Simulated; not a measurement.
Records of electronic-structure calculations.

### ThI4 (P2_1/c) (80 atoms): geometry optimisation

The cell holds 80 atoms: 16 Th and 64 I. Its edges and angles: a = 15.532 Å, b = 16.136 Å, c = 14.283 Å, α = 90.0°, β = 113.8°, γ = 90.0°. It derives from ThI4 (P2_1/c), repeated 2×2×1. ThI4, space group P2_1/c, structure from the Crystallography Open Database, 2 x 2 x 1 conventional cells; every coordinate displaced by a Gaussian of 0.01 A; then relaxed.

* method: Kohn-Sham DFT, PBE, norm-conserving pseudopotentials, plane waves
* program: unnamed code
* settings of one run: cutoff 952.399 eV, 1×1×1 k-mesh, Gaussian occupations, smearing width 0.025 eV, threads 8, repeats 1×1×1, PAW set nc
* cost: 3 runs, 11 min in all on 8 threads of Arm Neoverse V1, shared host (the runs of this entry)
* notes: One k-point samples the zone, so gaps and level spacings can miss the band edges. Only the Γ point is sampled, in a cell whose shortest periodic width is 13 Å. Spin–orbit coupling is left out, which matters for the levels of the heavy elements.
* energy change in the relaxation: -1.271 meV/atom
* r.m.s. displacement: 0.032 Å
* largest displacement: 0.075 Å
* free energy per atom: -1226.9279 eV/atom
* density: 6.002 g/cm³
* pressure: 1.277 GPa
* r.m.s. force component: 0.00247 eV/Å
* spacing of highest filled and lowest empty level: 1.853 eV
* wall time of the 3 DFT runs: 11 min

Relaxation lowers the energy by 1.27 meV/atom and moves atoms by 0.032 Å r.m.s.; the r.m.s. force component goes from 0.077 to 0.0025 eV/Å. By the final cutoffs no bond was broken or made. First to last step the energy falls by 0.102 eV; the largest move, 0.07 Å, is that of I39.

[Hosts, paths, dates, database ids (printed as entryN), source tags and the programs' standing remarks are cut or masked in the printed files.]
